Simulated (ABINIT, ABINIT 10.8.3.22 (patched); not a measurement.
# How slowly RPA converges: NaH (Fm-3m)

Aim: the RPA correlation energy of NaH (Fm-3m) as bands and response cutoff rise.

Calculated with ABINIT 10.8.3.22 (patched build); PBE and many-body steps on it, plane waves.

### 1. Starting point

It takes space group Fm-3m (No. 225, cubic). Conventional cell: a = 4.773 Å, b = 4.773 Å, c = 4.773 Å, α = 90.00°, β = 90.00°, γ = 90.00°. Na has 6 H at 2.39 Å nearest. Nearest to H lie 6 Na at 2.39 Å. Farther neighbours are not listed.

Structure file:

```cif
data_structure
_symmetry_space_group_name_H-M 'P 1'
_symmetry_Int_Tables_number 1
_cell_length_a 3.3749
_cell_length_b 3.3749
_cell_length_c 3.3749
_cell_angle_alpha 60.000
_cell_angle_beta 60.000
_cell_angle_gamma 60.000
_cell_volume 27.18
loop_
_atom_site_label
_atom_site_type_symbol
_atom_site_fract_x
_atom_site_fract_y
_atom_site_fract_z
_atom_site_occupancy
Na1 Na 0.00000 0.00000 0.00000 1
H2 H 0.50000 0.50000 0.50000 1
```

The cell and positions are those that the Materials Project relaxed with its own functionals (PBE, PBE+U or r2SCAN), kept fixed.

### 2. Empty states on the mesh, 4×4×4 mesh, 168 bands

This step: ABINIT 10.8.3.22 (patched build); DFT, PBE, plane waves, norm-conserving pseudopotentials.

The sums over transitions need many empty states on a uniform mesh; this step solves for them.

The input, run.abi:

```
acell 3*1.0 Angstrom
rprim 
  -0.000000000000 2.386421665200 2.386421665200
  2.386421665200 -0.000000000000 2.386421665200
  2.386421665200 2.386421665200 -0.000000000000
ntypat 2
znucl 11 1
natom 2
typat 1 2
xred 
  0.000000000000 0.000000000000 0.000000000000
  0.500000000000 0.500000000000 0.500000000000
pp_dirpath "pseudos"
pseudos "Na.upf, H.upf"
ecut 38
ngkpt 4 4 4
nshiftk 1
shiftk 0 0 0
kptopt 1
chksymbreak 0
iscf -2
irdden 1
istwfk *1
nband 168
nbdbuf 14
tolwfr 1e-09
nstep 60
prtvol 0
indata_prefix "in"
outdata_prefix "out"
tmpdata_prefix "tmp"
```

Launch:

```console
abinit run.abi > log
```

Numbers of over 12 decimals in the logs are rounded to 6 here.

The log of the run:

```text
.Version 10.8.3.22 of ABINIT. v10.8.2 released Aug 2026.

 Symmetries : space group Fm -3 m (#225); Bravais cF (face-center cubic)
[... echo of the input left out ...]
== DATASET  1 ==================================================================
-   mpi_nproc: 1, omp_nthreads: -1 (-1 if OMP is not activated)

--- !DatasetInfo
iteration_state: {dtset: 1, }
dimensions: {natom: 2, nkpt: 8, mband: 168, nsppol: 1, nspinor: 1, nspden: 1, mpw: 2085, }
cutoff_energies: {ecut:  38.0, pawecutdg:  -1.0, }
electrons: {nelect:   1.00000000E+01, charge:   0.00000000E+00, occopt:   1.00000000E+00, tsmear:   1.00000000E-02, }

 Real(R)+Recip(G) space primitive vectors, cartesian coordinates (Bohr,Bohr^-1):
 R(1)=  0.0000000  4.5096834  4.5096834  G(1)= -0.1108725  0.1108725  0.1108725
 R(2)=  4.5096834  0.0000000  4.5096834  G(2)=  0.1108725 -0.1108725  0.1108725
 R(3)=  4.5096834  4.5096834  0.0000000  G(3)=  0.1108725  0.1108725 -0.1108725
 Unit cell volume ucvol=  1.8342906E+02 bohr^3
 Angles (23,13,12)=  6.00000000E+01  6.00000000E+01  6.00000000E+01 degrees

 getcut: wavevector=  0.0000  0.0000  0.0000  ngfft=  36  36  36
         ecut(hartree)=     38.000   => boxcut(ratio)=   2.03416

--- Pseudopotential description ------------------------------------------------
- Na Generated using ONCVPSP code by D. R. Hamann
- 11.00000   9.00000  171031                  znucl, zion, pspdat
12 -101130 1 -1 1992                          pspcod,pspxc,lmax,lloc,mmax
     nproj     2     2
  pspatm : epsatm=    9.36084378
         --- l  ekb(1:nproj) -->
             0    2.667291   -0.676599
             1   -6.743718   -2.407365
 pspatm: atomic psp has been read  and splines computed

- H Generated using ONCVPSP code by D. R. Hamann
-  1.00000   1.00000  171031                  znucl, zion, pspdat
12 -101130 1 -1 1166                          pspcod,pspxc,lmax,lloc,mmax
     nproj     2     1
  pspatm : epsatm=    0.36186929
         --- l  ekb(1:nproj) -->
             0   -1.701123   -0.534484
             1   -0.503321
 pspatm: atomic psp has been read  and splines computed

--------------------------------------------------------------------------------

================================================================================
 prteigrs : about to open file out_EIG
 Non-SCF case, kpt    1 (  0.00000  0.00000  0.00000), residuals and eigenvalues=
  1.17E-11  8.97E-11  9.06E-11  1.46E-10  2.54E-10  2.34E-11  1.25E-11  1.33E-11
  4.14E-10  2.68E-11  2.10E-11  6.34E-10  1.28E-11  2.77E-11  6.99E-10  5.41E-11
  2.82E-11  2.84E-11  2.70E-11  2.55E-11  2.57E-11  2.54E-11  2.44E-11  2.80E-11
[...]
-1.8628E+00 -8.2977E-01 -8.2977E-01 -8.2977E-01 -1.5514E-01  3.7653E-01
  5.6757E-01  5.6757E-01  5.6757E-01  5.9999E-01  5.9999E-01  5.9999E-01
  6.3341E-01  7.6428E-01  7.6428E-01  8.8343E-01  8.8343E-01  8.8343E-01
[...]
6.3306E+00  6.3452E+00  6.3452E+00  6.3452E+00  6.3486E+00  6.3486E+00
  6.3486E+00  6.4310E+00  6.4321E+00  6.4330E+00  6.4330E+00  6.4359E+00
 prteigrs : prtvol=0 or 1, do not print more k-points.

--- !ResultsGS
iteration_state: {dtset: 1, }
comment   : Summary of ground state results
lattice_vectors:
- [ -0.0000000,   4.5096834,   4.5096834, ]
- [  4.5096834,  -0.0000000,   4.5096834, ]
- [  4.5096834,   4.5096834,  -0.0000000, ]
lattice_lengths: [   6.37766,    6.37766,    6.37766, ]
lattice_angles: [ 60.000,  60.000,  60.000, ] # degrees, (23, 13, 12)
lattice_volume:   1.8342906E+02
convergence: {deltae:  0.000E+00, res2:  0.000E+00, residm:  9.846E-10, diffor:  0.000E+00, }
etotal    :  -4.63113239E+01
entropy   :   0.00000000E+00
fermie    :  -1.85221226E-02
cartesian_stress_tensor: null
pressure_GPa: null
xred      :
- [  0.0000E+00,   0.0000E+00,   0.0000E+00, Na]
- [  5.0000E-01,   5.0000E-01,   5.0000E-01,  H]
cartesian_forces: null
force_length_stats: {min: null, max: null, mean: null, }

 Integrated electronic density in atomic spheres:
 ------------------------------------------------
 Atom  Sphere_radius  Integrated_density
    1        2.00000          7.95583987
    2        2.00000          1.20983588
================================================================================

 ----iterations are completed or convergence reached----

 Mean square residual over all n,k,spin=   24.909E-11; max=  98.462E-11
 reduced coordinates (array xred) for    2 atoms
       0.000000000000      0.000000000000      0.000000000000
       0.500000000000      0.500000000000      0.500000000000

 cartesian coordinates (angstrom) at end:
    1      0.000000     0.000000     0.000000
    2      2.386422     2.386422     2.386422
 length scales=  1.889726125908  1.889726125908  1.889726125908 bohr
              =  1.000000000000  1.000000000000  1.000000000000 angstroms
 prteigrs : about to open file out_EIG
 Eigenvalues (hartree) for nkpt=   8  k points:
 kpt#   1, nband=168, wtk=  0.01563, kpt=  0.0000  0.0000  0.0000 (reduced coord)
[...]
6.32521    6.32521    6.33059    6.33059    6.33059    6.34519    6.34519    6.34519
   6.34862    6.34862    6.34862    6.43099    6.43207    6.43302    6.43302    6.43587
 prteigrs : prtvol=0 or 1, do not print more k-points.

== END DATASET(S) ==============================================================
================================================================================

 -outvars: echo values of variables after computation  --------
            nband         168
             nkpt           8
          spgroup         225
 [... the other variables as echoed above ...]

 Calculation completed.
```

The job ended after 67 s (1 MPI rank of Arm Neoverse V2, shared host; peak memory 0.1 GiB).

This step gave:

| Quantity | Value |
| --- | --- |
| gap | 3.829 eV |
| k of the valence top | -0.25, 0.5, 0.25 |
| k of the conduction bottom | 0.5, 0, 0 |
| least direct gap | 4.708 eV |
| k points computed | 8 |
| lowest point of the top converged band, above the valence top | 171.9890 eV |

On this mesh the gap is 3.829 eV.

The density comes from a self-consistent run that is not shown.

### 3. RPA energy: 4×4×4 mesh, 29 bands, screening to 65.3 eV

The RPA dielectric matrix is built and inverted for each q.

This step: RPA screening on PBE, plane waves, norm-conserving pseudopotentials.

Edit run.abi of step 2 so:

```diff
@@ -20,10 +20,15 @@
 chksymbreak 0
-iscf -2
-irdden 1
 istwfk *1
-nband 168
-nbdbuf 14
-tolwfr 1e-09
-nstep 60
-prtvol 0
+occopt 1
+irdwfk 1
+optdriver 3
+nband 29
+ecuteps 2.4
+inclvkb 2
+awtr 1
+symchi 1
+gwcalctyp 1
+nfreqre 0
+nfreqim 8
+gwrpacorr 1
 indata_prefix "in"
```

Launch:

```console
abinit run.abi > log
```

The log of the run:

```text
.Version 10.8.3.22 of ABINIT. v10.8.2 released Aug 2026.

 Symmetries : space group Fm -3 m (#225); Bravais cF (face-center cubic)
[... echo of the input left out ...]
== DATASET  1 ==================================================================
-   mpi_nproc: 1, omp_nthreads: -1 (-1 if OMP is not activated)

--- !DatasetInfo
iteration_state: {dtset: 1, }
dimensions: {natom: 2, nkpt: 8, mband: 29, nsppol: 1, nspinor: 1, nspden: 1, mpw: 2085, }
cutoff_energies: {ecut:  38.0, pawecutdg:  -1.0, }
electrons: {nelect:   1.00000000E+01, charge:   0.00000000E+00, occopt:   1.00000000E+00, tsmear:   1.00000000E-02, }

 SCREENING: Calculation of the susceptibility and dielectric matrices

 Based on a program developped by R.W. Godby, V. Olevano, G. Onida, and L. Reining.
 Incorporated in ABINIT by V. Olevano, G.-M. Rignanese, and M. Torrent.
.Using double precision arithmetic ; gwpc =  8

[... cell and pseudopotentials left out ...]
--------------------------------------------------------------------------------

 ==== K-mesh for the wavefunctions ====
 Number of points in the irreducible wedge :     8
[... list of points left out ...]
 Together with 48 symmetry operations and time-reversal symmetry
 yields    64 points in the full Brillouin Zone.

 ==== Q-mesh for the screening function ====
 Number of points in the irreducible wedge :     8
[... list of points left out ...]
 Together with 48 symmetry operations and time-reversal symmetry
 yields    64 points in the full Brillouin Zone.

 setmesh: FFT mesh size selected  =    24x   24x   24
          total number of points  =        13824

 vcoul_init : cutoff-mode = AUXILIARY_FUNCTION
 q-points for optical limit:   1
     1)      0.000010    0.000020    0.000030

- screening: taking advantage of time-reversal symmetry
- Maximum band index for partially occupied states nbvw = 5
- Remaining bands to be divided among processors   nbcw = 24
- Number of bands treated by each node ~24

 Number of electrons calculated from density =   10.0000; Expected =   10.0000
 average of density, n =  0.054517
 r_s =    1.6360
 omega_plasma =   22.5228 [eV]

 calculating chi0 at frequencies [eV] :
  1    0.000000E+00    0.000000E+00
  2    0.000000E+00    1.343289E+03
  3    0.000000E+00    2.404413E+02
[...]
8    0.000000E+00    3.079585E+00
  9    0.000000E+00    5.512287E-01

--------------------------------------------------------------------------------
  q-point number  1        q = ( 0.000000, 0.000000, 0.000000) [r.l.u.]
--------------------------------------------------------------------------------
[... chi0 elements left out ...]
  [... further frequencies ...]

 For q-point:  0.000010 0.000020 0.000030
  dielectric constant =   2.8784
  dielectric constant without local fields =   3.1850

  Average fulfillment of the sum rule on Im[epsilon] for q-point    1 :     35.54  [%]
[... wings left out ...]
  q-point number  2        q = ( 0.250000, 0.000000, 0.000000) [r.l.u.]
--------------------------------------------------------------------------------
[... chi0 elements left out ...]
  [... further frequencies ...]

  Average fulfillment of the sum rule on Im[epsilon] for q-point    2 :     46.98  [%]

 [... 6 further q-points ...]
```

It took 4.5 s on 1 MPI rank; peak memory 0.12 GiB.

Numbers from this step:

* ε∞ with local fields, on this mesh, along the program's q direction: 2.878
* the same without local fields: 3.185
* plasma frequency: 22.52 eV
* plane waves in the screening matrix: 27
* RPA correlation energy: -2.008 eV

Local fields lower ε∞ by 10 %. On a Γ-centred mesh this coarse the value itself is usually too large, while a short band sum pulls it down.

### 4. RPA energy: 4×4×4 mesh, 57 bands, screening to 108.8 eV

Edit run.abi of step 3 so:

```diff
@@ -24,4 +24,4 @@
 optdriver 3
-nband 29
-ecuteps 2.4
+nband 57
+ecuteps 4
 inclvkb 2
```

Launch:

```console
abinit run.abi > log
```

The log of the run:

```text
.Version 10.8.3.22 of ABINIT. v10.8.2 released Aug 2026.

 Symmetries : space group Fm -3 m (#225); Bravais cF (face-center cubic)
[... echo of the input left out ...]
== DATASET  1 ==================================================================
-   mpi_nproc: 1, omp_nthreads: -1 (-1 if OMP is not activated)

--- !DatasetInfo
iteration_state: {dtset: 1, }
dimensions: {natom: 2, nkpt: 8, mband: 57, nsppol: 1, nspinor: 1, nspden: 1, mpw: 2085, }
cutoff_energies: {ecut:  38.0, pawecutdg:  -1.0, }
electrons: {nelect:   1.00000000E+01, charge:   0.00000000E+00, occopt:   1.00000000E+00, tsmear:   1.00000000E-02, }

 SCREENING: Calculation of the susceptibility and dielectric matrices

 Based on a program developped by R.W. Godby, V. Olevano, G. Onida, and L. Reining.
 Incorporated in ABINIT by V. Olevano, G.-M. Rignanese, and M. Torrent.
.Using double precision arithmetic ; gwpc =  8

[... cell and pseudopotentials left out ...]
--------------------------------------------------------------------------------

 ==== K-mesh for the wavefunctions ====
 Number of points in the irreducible wedge :     8
[...]
- Number of bands treated by each node ~52

 Number of electrons calculated from density =   10.0000; Expected =   10.0000
 average of density, n =  0.054517
 r_s =    1.6360
 omega_plasma =   22.5228 [eV]

 calculating chi0 at frequencies [eV] :
  1    0.000000E+00    0.000000E+00
  2    0.000000E+00    1.343289E+03
  3    0.000000E+00    2.404413E+02
[...]
8    0.000000E+00    3.079585E+00
  9    0.000000E+00    5.512287E-01

--------------------------------------------------------------------------------
  q-point number  1        q = ( 0.000000, 0.000000, 0.000000) [r.l.u.]
--------------------------------------------------------------------------------
[... chi0 elements left out ...]
  [... further frequencies ...]

 For q-point:  0.000010 0.000020 0.000030
  dielectric constant =   2.8897
  dielectric constant without local fields =   3.1968

  Average fulfillment of the sum rule on Im[epsilon] for q-point    1 :     53.38  [%]
[... wings left out ...]
  q-point number  2        q = ( 0.250000, 0.000000, 0.000000) [r.l.u.]
--------------------------------------------------------------------------------
[... chi0 elements left out ...]
  [... further frequencies ...]

  Average fulfillment of the sum rule on Im[epsilon] for q-point    2 :     64.67  [%]

 [... 6 further q-points ...]
```

Elapsed: 10 s, on 1 MPI rank; peak memory 0.17 GiB.

Numbers from this step:

| Quantity | Value |
| --- | --- |
| ε∞ with local fields, on this mesh, along the program's q direction | 2.890 |
| the same without local fields | 3.197 |
| plasma frequency | 22.52 eV |
| plane waves in the screening matrix | 65 |
| RPA correlation energy | -3.299 eV |

### 5. RPA energy: 4×4×4 mesh, 101 bands, screening to 163.3 eV

Edit run.abi of step 4 so:

```diff
@@ -24,4 +24,4 @@
 optdriver 3
-nband 57
-ecuteps 4
+nband 101
+ecuteps 6
 inclvkb 2
```

Launch:

```console
abinit run.abi > log
```

The log of the run:

```text
.Version 10.8.3.22 of ABINIT. v10.8.2 released Aug 2026.

 Symmetries : space group Fm -3 m (#225); Bravais cF (face-center cubic)
[... echo of the input left out ...]
== DATASET  1 ==================================================================
-   mpi_nproc: 1, omp_nthreads: -1 (-1 if OMP is not activated)

--- !DatasetInfo
iteration_state: {dtset: 1, }
dimensions: {natom: 2, nkpt: 8, mband: 101, nsppol: 1, nspinor: 1, nspden: 1, mpw: 2085, }
cutoff_energies: {ecut:  38.0, pawecutdg:  -1.0, }
[...]
[... chi0 elements left out ...]
  [... further frequencies ...]

 For q-point:  0.000010 0.000020 0.000030
  dielectric constant =   2.8931
  dielectric constant without local fields =   3.2012

  Average fulfillment of the sum rule on Im[epsilon] for q-point    1 :     69.07  [%]
[... wings left out ...]
  q-point number  2        q = ( 0.250000, 0.000000, 0.000000) [r.l.u.]
--------------------------------------------------------------------------------
[... chi0 elements left out ...]
  [... further frequencies ...]

  Average fulfillment of the sum rule on Im[epsilon] for q-point    2 :     79.11  [%]

 [... 6 further q-points ...]
```

The job ended after 34 s (1 MPI rank; peak memory 0.28 GiB).

Numbers from this step:

```
ε∞ with local fields, on this mesh, along the program's q direction : 2.893
the same without local fields                                       : 3.201
plasma frequency                                                    : 22.52 eV
plane waves in the screening matrix                                 : 137
RPA correlation energy                                              : -4.900 eV
```

### 6. RPA energy: 4×4×4 mesh, 154 bands, screening to 215 eV

Edit run.abi of step 5 so:

```diff
@@ -24,4 +24,4 @@
 optdriver 3
-nband 101
-ecuteps 6
+nband 154
+ecuteps 7.9
 inclvkb 2
```

Launch:

```console
abinit run.abi > log
```

The log of the run:

```text
.Version 10.8.3.22 of ABINIT. v10.8.2 released Aug 2026.

 Symmetries : space group Fm -3 m (#225); Bravais cF (face-center cubic)
[... echo of the input left out ...]
== DATASET  1 ==================================================================
-   mpi_nproc: 1, omp_nthreads: -1 (-1 if OMP is not activated)

--- !DatasetInfo
iteration_state: {dtset: 1, }
dimensions: {natom: 2, nkpt: 8, mband: 154, nsppol: 1, nspinor: 1, nspden: 1, mpw: 2085, }
cutoff_energies: {ecut:  38.0, pawecutdg:  -1.0, }
[...]
[... chi0 elements left out ...]
  [... further frequencies ...]

 For q-point:  0.000010 0.000020 0.000030
  dielectric constant =   2.8940
  dielectric constant without local fields =   3.2029

  Average fulfillment of the sum rule on Im[epsilon] for q-point    1 :     80.70  [%]
[... wings left out ...]
  q-point number  2        q = ( 0.250000, 0.000000, 0.000000) [r.l.u.]
--------------------------------------------------------------------------------
[... chi0 elements left out ...]
  [... further frequencies ...]

  Average fulfillment of the sum rule on Im[epsilon] for q-point    2 :     89.16  [%]

 [... 6 further q-points ...]
```

The job ended after 71 s (1 MPI rank; peak memory 0.4 GiB).

This step gave:

* ε∞ with local fields, on this mesh, along the program's q direction: 2.894
* the same without local fields: 3.203
* plasma frequency: 22.52 eV
* plane waves in the screening matrix: 181
* RPA correlation energy: -6.017 eV

### 7. RPA energy: 4×4×4 mesh, 57 bands, screening to 136.1 eV, 14 frequencies

Edit run.abi of step 6 so:

```diff
@@ -24,4 +24,4 @@
 optdriver 3
-nband 154
-ecuteps 7.9
+nband 57
+ecuteps 5
 inclvkb 2
@@ -31,3 +31,3 @@
 nfreqre 0
-nfreqim 8
+nfreqim 14
 gwrpacorr 1
```

Launch:

```console
abinit run.abi > log
```

The log of the run:

```text
.Version 10.8.3.22 of ABINIT. v10.8.2 released Aug 2026.

 Symmetries : space group Fm -3 m (#225); Bravais cF (face-center cubic)
[... echo of the input left out ...]
== DATASET  1 ==================================================================
-   mpi_nproc: 1, omp_nthreads: -1 (-1 if OMP is not activated)

--- !DatasetInfo
iteration_state: {dtset: 1, }
dimensions: {natom: 2, nkpt: 8, mband: 57, nsppol: 1, nspinor: 1, nspden: 1, mpw: 2085, }
cutoff_energies: {ecut:  38.0, pawecutdg:  -1.0, }
[...]
[... chi0 elements left out ...]
  [... further frequencies ...]

 For q-point:  0.000010 0.000020 0.000030
  dielectric constant =   2.8896
  dielectric constant without local fields =   3.1968

  Average fulfillment of the sum rule on Im[epsilon] for q-point    1 :     52.59  [%]
[... wings left out ...]
  q-point number  2        q = ( 0.250000, 0.000000, 0.000000) [r.l.u.]
--------------------------------------------------------------------------------
[... chi0 elements left out ...]
  [... further frequencies ...]

  Average fulfillment of the sum rule on Im[epsilon] for q-point    2 :     64.44  [%]

 [... 6 further q-points ...]
```

It took 20 s on 1 MPI rank; peak memory 0.18 GiB.

This step gave:

```
ε∞ with local fields, on this mesh, along the program's q direction : 2.890
the same without local fields                                       : 3.197
plasma frequency                                                    : 22.52 eV
plane waves in the screening matrix                                 : 113
RPA correlation energy                                              : -3.786 eV
```

### 8. The rungs together

Times are wall times on 1 MPI rank of Arm Neoverse V2, shared host, good to a factor of about two.

```tsv
bands	cutoff (eV)	plane waves	frequencies	E_c (eV/atom)	time
29	65.3	27	8	-1.004	4.5 s
57	108.8	65	8	-1.649	10 s
101	163.3	137	8	-2.450	34 s
154	215	181	8	-3.009	71 s
57	136.1	113	14	-1.893	20 s
```

### 9. What came out

```json
{
  "4×4×4 mesh, 29 bands, screening to 65.3 eV": "-1.004 eV/atom",
  "4×4×4 mesh, 57 bands, screening to 108.8 eV": "-1.649 eV/atom",
  "4×4×4 mesh, 101 bands, screening to 163.3 eV": "-2.450 eV/atom",
  "4×4×4 mesh, 154 bands, screening to 215 eV": "-3.009 eV/atom",
  "limit by the two highest rungs": "-4.10 eV/atom"
}
```

Rows off the diagonal of bands and cutoff are checks and stay out of the ladder. The energy is still falling: −0.559 eV/atom over the last rung. A line in cutoff^(−3/2) puts the limit near -4.10 eV/atom, 36 % beyond the top rung; the pair below gives -3.40, so the estimate is rough. The value holds the valence electrons of these pseudopotentials alone, on one mesh; differences between structures converge far faster than the total.

[Paths, hosts, dates, memory and timing lines, banners, echoed tables and standing remarks are left out of the program output.]

[Logs are printed without paths, hosts, clocks, repeated set-up lines and the standing remarks that a program may print on its own settings, such as how far it seeks lower states.]

[Runs of the session that timed out or met a known fault of the program may be left out.]

[Hosts, paths, dates, database ids (printed as entryN), source tags and the programs' standing remarks are cut or masked in the printed files.]

[G0W0 gaps are taken among the corrected bands and points alone; a level outside them can change the order at an edge.]

[Where the unnamed code stands beside ABINIT at settings called matched, ABINIT's density can come from a denser mesh and the files from another edition; pairs whose starting gaps differed by over 0.03 eV were left out, so agreement reads better than it is.]
